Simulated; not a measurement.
# NaI (Fm-3m): Sr_Na, q = +1, part 2 of 2

Aim: the structure, spin and electronic states of Sr_Na in NaI (Fm-3m) with charge +1. The model is a cell of 54 host atoms with 1 Na taken out and 1 Sr put in.

Plane-wave PAW DFT, PBEsol; relaxation and single points of a defect supercell at fixed charge in a uniform background.

So far: The starting structure; Relaxing the atoms, PBEsol.

### 3. Single point

Level of this step: plane-wave PAW DFT, PBEsol; single point of a charged defect supercell on the structure relaxed with PBEsol; PAW set soft_1.

The relaxed structure is kept and the sampling changed to a 2×2×2 shifted mesh. This run also reports how far each state near the gap is spread.

The sampling is now a 2×2×2 shifted mesh.

Contents of qp1.point/input.yaml:

```yaml
crystal:
  checkpoint: "../qp1.relax.run"
  host: checkpoint
total_charge: 1
basis:
  ecutwfc: 420
  xc_grid: 2
hamiltonian:
  xc: pbesol
  pseudopotentials: { kind: paw, paw: { folder: soft_1 }, xc_functional: pbe }
kpoints:
  mp_grid: { grid: [2, 2, 2], shift: [0.5, 0.5, 0.5] }
scf:
  occupations: { method: fermi_dirac, width: 0.01 }
  max_iter: 60
output:
  forces: true
  eigenvalues: true
  charged_corrections:
    epsilon: 3.48
    static_epsilon: 7.34
    defect_position: [0.666667, 0.666667, 0.333333]
  eigenstates: { localisation: true }
  populations: true
  band_densities: [{ bands: [v1, v1] }, { bands: [c1, c1] }]
  write_density: true
  write_potential: true
  volumetric_format: npy
  elf: true
checkpoint:
  read: "../qp1.relax.run"
  write: "../qp1.point.run"
  compress: false
  write_wavefunctions: false
  write_every: 100000
```

Run with:

```
dft run input.yaml --threads 4 --pin off --max-ram 15073MiB --backend cpu --events-out ev --progress --plain --runs-dir out
```

Numbers of over 12 decimals in the logs are rounded to 6 here.

The program printed:

```text
[...]
crystal.checkpoint: the structure is that of <dir>, a `relax` run, at its step 4: its result, under pbesol at a charge of 1 e; 54 atoms read, 0 with a starting moment; crystal.structure_sha256 for this input is
[...]
Crystal: 54 atoms, lattice volume = 1771.634 Å³
Basis set: ecut = 420 eV, 34621 PW (Γ), exchange–correlation on 192×192×192 points (8 copies of the dense FFT grid, shifted against one another)
Bands: 422, of which v1, the nominal top of the filled ones, is band 351 counted from 1 (350 counted from 0)
Symmetry: 1 space group operations
[...]
k-points: 4 of 8 (time reversal used)
[...]
SCF iter   6: F=-242614.196234 eV  HF=-242614.196234 eV  |F-HF|=2.33e-10  |Δ(HF+E_count)|=   2.06e-7  Δρ=1.10e-6  dr2=3.54e-8  ethr=1.42e-11  ⟨swp⟩=17.2  Hψ=15334  notcnv=0
SCF 1 converged in 6 iterations: F = -242614.196234 eV  dr2 = 3.54e-8
[...]
SCF converged after 6 iterations
Free energy (F): -242614.196234 eV
[...]
Internal energy: -242614.196234 eV  (E = F + TS)
E sigma→0 (E₀):  -242614.196234 eV
Fermi energy:    5.339874 eV
[...]
--- Forces (eV/Å), atoms counted from 1 ---
  atom   1  Na     0.00224395    -0.00313590    -0.00319079
  atom   2  I     -0.00255219    -0.00133313     0.00523626
  [... 25 atoms left out ...]
  atom  28  I     -0.00160779     0.00062293    -0.02699973
  [... 3 atoms left out ...]
  atom  32  I     -0.00170325    -0.02845969    -0.00225843
  [... 1 atom left out ...]
  atom  34  I      0.02532353     0.00019308    -0.00105295
  [... 2 atoms left out ...]
  atom  37  Na    -0.00032179     0.00129538    -0.00374055
  [... 1 atom left out ...]
  atom  39  Na    -0.00220929     0.00309605    -0.00013387
  [... 4 atoms left out ...]
  atom  44  I     -0.02420567    -0.00108045    -0.00082532
  [... 1 atom left out ...]
  atom  46  I      0.00121550     0.02384246    -0.00192861
  [... 2 atoms left out ...]
  atom  49  Na    -0.00057807     0.00073754    -0.00032395
  atom  50  I      0.00231802     0.00248379     0.02561013
  atom  51  Sr    -0.00111548    -0.00070775    -0.00316113
  [... 3 atoms left out ...]
  max |Σ_I F_I| component: 2.34e-6 eV/Å
--- Charged-cell corrections in eV (Makov–Payne, q = +1.000 e, ε = 3.480 of the electrons, 7.340 with the ions) ---
[...]
E_corr1          = +0.493845  (monopole, q²α_M/2εL)
  F Makov-Payne    = n/a  (the rows are of the electrons' constant alone; dft place-levels tells what screens the charge)
[...]
--- Band table (eV) ---
[...]
[... further k-points left out ...]
--- Löwdin populations: 54 sites ---
  site symbol       q [e]
     0     Na      8.3831
     1      I     17.5606
  [... 25 atoms left out ...]
    27      I     17.5712
  [... 3 atoms left out ...]
    31      I     17.5713
  [... 1 atom left out ...]
    33      I     17.5712
  [... 2 atoms left out ...]
    36     Na      8.3876
  [... 1 atom left out ...]
    38     Na      8.3876
  [... 4 atoms left out ...]
    43      I     17.5711
  [... 1 atom left out ...]
    45      I     17.5712
  [... 2 atoms left out ...]
    48     Na      8.3877
    49      I     17.5711
    50     Sr      8.4375
  [... 3 atoms left out ...]
  spilling = 0.001895 (of n_electrons = 702.000000)
--- Band densities, each state counted as filled ---
  window                                       electrons  max residual (eV)  cut levels
  bands: [v1, v1]                               2.000000             2.3e-9           1
  bands: [c1, c1]                               2.000000             3.2e-4           0
```

Elapsed: 4.8 min, on 4 threads of Arm Neoverse V1, shared host; peak memory 11 GiB.

Under PBEsol at a 2×2×2 shifted mesh the largest force component on this structure is 0.03 eV/Å.

States next to the filling edge at the first k-point, on the run's own zero (eigenstates.tsv). The participation number counts the atoms that a state is spread over, of 54; bands count from 0.

```
spin  band  energy (eV)  occupation  participation  largest share on  share
both   345        3.185        2.00           25.3               I18   0.07
both   346        3.189        2.00           23.4               I54   0.06
both   347        3.255        2.00           26.3               I42   0.07
both   348        3.255        2.00           26.2               I18   0.07
both   349        3.389        2.00           27.5                I6   0.05
both   350        3.389        2.00           27.5                I6   0.05
both   351        7.283        0.00           52.4               Na9   0.02
both   352        7.994        0.00            6.2              Sr51   0.38
both   353        8.020        0.00            5.4              Sr51   0.41
both   354        8.020        0.00            5.4              Sr51   0.41
both   355        8.314        0.00           44.5               Na5   0.04
```

Under PBEsol at the first k-point of a 2×2×2 shifted mesh, the highest filled state is spread over 27 of 54 atoms, and the lowest empty one, 3.89 eV above it, is spread over 52 of 54 atoms.

Valence electrons by atom (Löwdin), nearest atoms first, with the excess over far atoms of the same element, which can also hold differences between inequivalent host sites (the log counts sites from 0):

```
atom  distance from the centre (Å)  electrons  excess
Sr51                          0.01      8.437       -
 I32                          3.21     17.571   0.011
 I50                          3.21     17.571   0.011
 I44                          3.22     17.571   0.011
 I34                          3.22     17.571   0.011
 I46                          3.22     17.571   0.011
 I28                          3.23     17.571   0.011
Na49                          4.60      8.388   0.004
```

Smooth density of the highest filled band in the ac plane at fractional y = 0.667, through the centre, with atoms of Na and Sr within 0.45 Å of it.

Values in units of 1e-4 Å⁻³, 13 rows by 16 columns, each cell a mean:
```
0.8 0.5 2.7 5.2 2.5 1.0 0.5 1.9 4.0 2.7 0.7 0.6 0.9 3.2 3.8 1.1
1.0 1.6 2.1 7.7 6.3 1.4 1.9 1.5 5.3 6.9 1.9 1.9 1.5 2.6 6.9 3.1
2.5 7.1 3.8 1.6 2.4 1.2 5.2 4.6 1.3 2.7 1.6 3.9 6.7 2.4 2.0 1.9
1.1 4.5 4.7 1.4 0.4 0.6 2.6 4.6 2.1 0.5 0.6 1.4 4.4 3.5 1.1 0.7
1.4 0.7 1.8 2.0 0.8 1.1 0.3 0.8 0.8 0.4 0.9 0.6 1.1 1.9 1.4 0.8
0.8 1.1 2.7 6.8 4.4 0.8 0.4 0.6 1.7 1.6 0.4 0.3 0.9 3.7 5.6 2.0
2.1 4.8 2.2 2.1 3.2 1.0 1.2 0.9 0.5 1.1 0.6 0.8 0.9 0.7 3.0 2.3
1.3 5.3 5.6 1.7 0.5 0.4 1.0 1.6 0.7 0.3 0.6 0.6 1.3 0.9 0.5 0.7
1.2 0.8 1.9 1.4 0.5 1.4 0.2 0.5 0.5 0.6 0.4 0.5 0.5 0.5 0.3 0.5
0.4 0.8 3.6 6.5 3.0 0.6 0.5 0.6 1.3 1.0 0.5 0.5 0.4 1.2 1.5 0.4
1.6 2.5 1.4 4.9 4.7 1.4 2.6 1.3 0.7 1.2 0.6 0.8 0.6 0.6 1.6 0.9
2.1 6.4 4.7 1.4 1.4 0.9 3.8 5.0 1.6 0.5 0.3 0.9 1.8 1.0 0.5 0.5
0.9 1.8 2.6 1.4 0.5 1.5 0.9 2.1 1.7 0.6 0.9 0.3 0.6 0.8 0.5 0.4
```
Columns run along a (13.6 Å), rows up along c (13.6 Å). Atoms in or near the plane, at fractional coordinates: Na at (0.01, 0.99), Na at (0.01, 0.33), Na at (0.00, 0.67), Na at (0.33, 0.00), Na at (0.33, 0.33), Na at (0.33, 0.67), Na at (0.67, 0.99), Sr at (0.67, 0.33), Na at (0.67, 0.67).

Smooth density of the lowest empty band in the ac plane at fractional y = 0.667, through the centre, with atoms of Na and Sr within 0.45 Å of it.

Ten even steps from '0' (0.48 × 1e-3 Å⁻³) to '9' (5.50 × 1e-3 Å⁻³), each cell a mean:
```
53011100011013001110011104401211111210
00011100001110011110000110001211000111
11111100000011111110000011111111000001
01111110000000011111000000111111100000
00000011111111000001111111000000111111
11000001111111100001121111110000111111
01100001110000111001121000011000111000
60011001110295012111122039401110111005
31011100111023012211112213201211001100
00011100001111123221111222112211000111
11111100000112233322111222222221000001
11111111000111122222222222222211110000
10000011111111111123333433211111121111
11100001121222211123332354211111222221
01110001110001222223443256311111222200
81011101110284022222345667643322223205
42011100111034013222222247655443222221
10111100001110122221111125632343221222
22221110000111222221111123443333211111
11111110000001111111111122333332221111
11000011111111000011222222222222222221
21100001111111100001222223221111233322
11110001110000111001122001222111123210
71011000110164011101111048212211122104
```
Columns run along a (13.6 Å), rows up along c (13.6 Å). Atoms in or near the plane, at fractional coordinates: Na at (0.01, 0.99), Na at (0.01, 0.33), Na at (0.00, 0.67), Na at (0.33, 0.00), Na at (0.33, 0.33), Na at (0.33, 0.67), Na at (0.67, 0.99), Sr at (0.67, 0.33), Na at (0.67, 0.67).

Valence density in the ac plane at fractional y = 0.667, through the centre, with atoms of Na and Sr within 0.45 Å of it. It is the smooth field of the valence electrons, not physical close to the nuclei.

Ten steps, logarithmic in the rise over the least value, from '0' (0 e/Å³) to '9' (18 e/Å³), each cell a mean:
```
98510000000478620000000169851000000026
23200000000012210000000002320000000000
00000000000000000000000000000000000000
00000000000000000000000000000000000000
00000000000000000000000000000000000000
00000000000000000000000000000000000000
41000000003663000000000366300000000145
97200000003898400000000389840000000169
87400000000478510000000047751000000026
22100000000001100000000001110000000000
00000000000000000000000000000000000000
00000000000000000000000000000000000000
00000000000000000000000000000000000000
00000000000000000000001221000000000000
42000000002552000000013455310000000135
97300000004898400000002555542000000158
88510000001588510000001355553100000015
12100000000012200000000023443100000000
00000000000000000000000000010000000000
00000000000000000000000000000000000000
00000000000000000000000000000000000000
00000000000000000000000000000000000000
31000000002453000000000243100000000024
97200000002799510000000489730000000158
```
Columns run along a (13.6 Å), rows up along c (13.6 Å). Atoms in or near the plane, at fractional coordinates: Na at (0.01, 0.99), Na at (0.01, 0.33), Na at (0.00, 0.67), Na at (0.33, 0.00), Na at (0.33, 0.33), Na at (0.33, 0.67), Na at (0.67, 0.99), Sr at (0.67, 0.33), Na at (0.67, 0.67).

From the caveats of place-levels on the PBEsol run of this state at a 2×2×2 shifted mesh, each cut to its opening words:

- charge +1: it parts from the run at its places by a charge that spreads by about 4.2 Å along one vector (1.9 Å or more is wide), by its potential at epsilon 3.48, taken [...]
- charge +1: its alignment with the host at atomic sites is doubtful: the cell is too small to show whether the defect's potential has decayed: take a larger one

### 4. Results

```
charge                                                                 : +1
total moment                                                           : none, the run has no spin polarisation
energy gained in the first finished relaxation of this state as set up : 0.23 eV, from the randomly displaced start
largest displacement from the ideal sites                              : 0.09 Å
neighbours of Sr51                                                     : I 3.22, I 3.22, I 3.22, I 3.22, I 3.22, I 3.22 Å
move of Sr51 off its site                                              : 0.00 Å
highest filled state at the first k-point                              : spread over 27 of 54 atoms
lowest empty state at the first k-point                                : 3.89 eV above it, spread over 52 of 54 atoms
```

At charge +1 the cell relaxes by 0.23 eV from its start (a figure that depends in part on that start) in its first finished relaxation; after the last one (PBEsol) atoms stand up to 0.09 Å from the ideal sites; at the first k-point the highest filled state is spread over 27 of 54 atoms and the lowest empty one lies 3.89 eV above it. place-levels (PBEsol) holds charge +1 at 0 μB, and puts (+1/0) at 3.62 eV (with band filling) above the valence top, with a gap of 3.59 eV. The energy fell by 0.228 eV from the randomly displaced start; against the sites as typed, Na47 ends farthest off, by 0.09 Å, once the mean shift is taken out. Against a neutral run at the same places, place-levels reads the difference in charge as wide (4.22 Å where it is widest against the cell, wide from 1.92 Å); the carrier so read can be that of either run. Keep in mind: PBEsol makes the gap too small and tends to spread out bound carriers; spin–orbit coupling, which can matter with heavy atoms, is left out.

[Logs are printed without paths, hosts, clocks, repeated set-up lines and the standing remarks that a program may print on its own settings, such as how far it seeks lower states.]

[Hosts, paths, dates, database ids (printed as entryN), source tags and the programs' standing remarks are cut or masked in the printed files.]

[A defect's name tells the site on which it was built; relaxed atoms can leave that site.]

[For some hosts the program warned that the k-mesh of the response run may be too coarse for force constants and the static dielectric constant; such warnings are not shown here.]
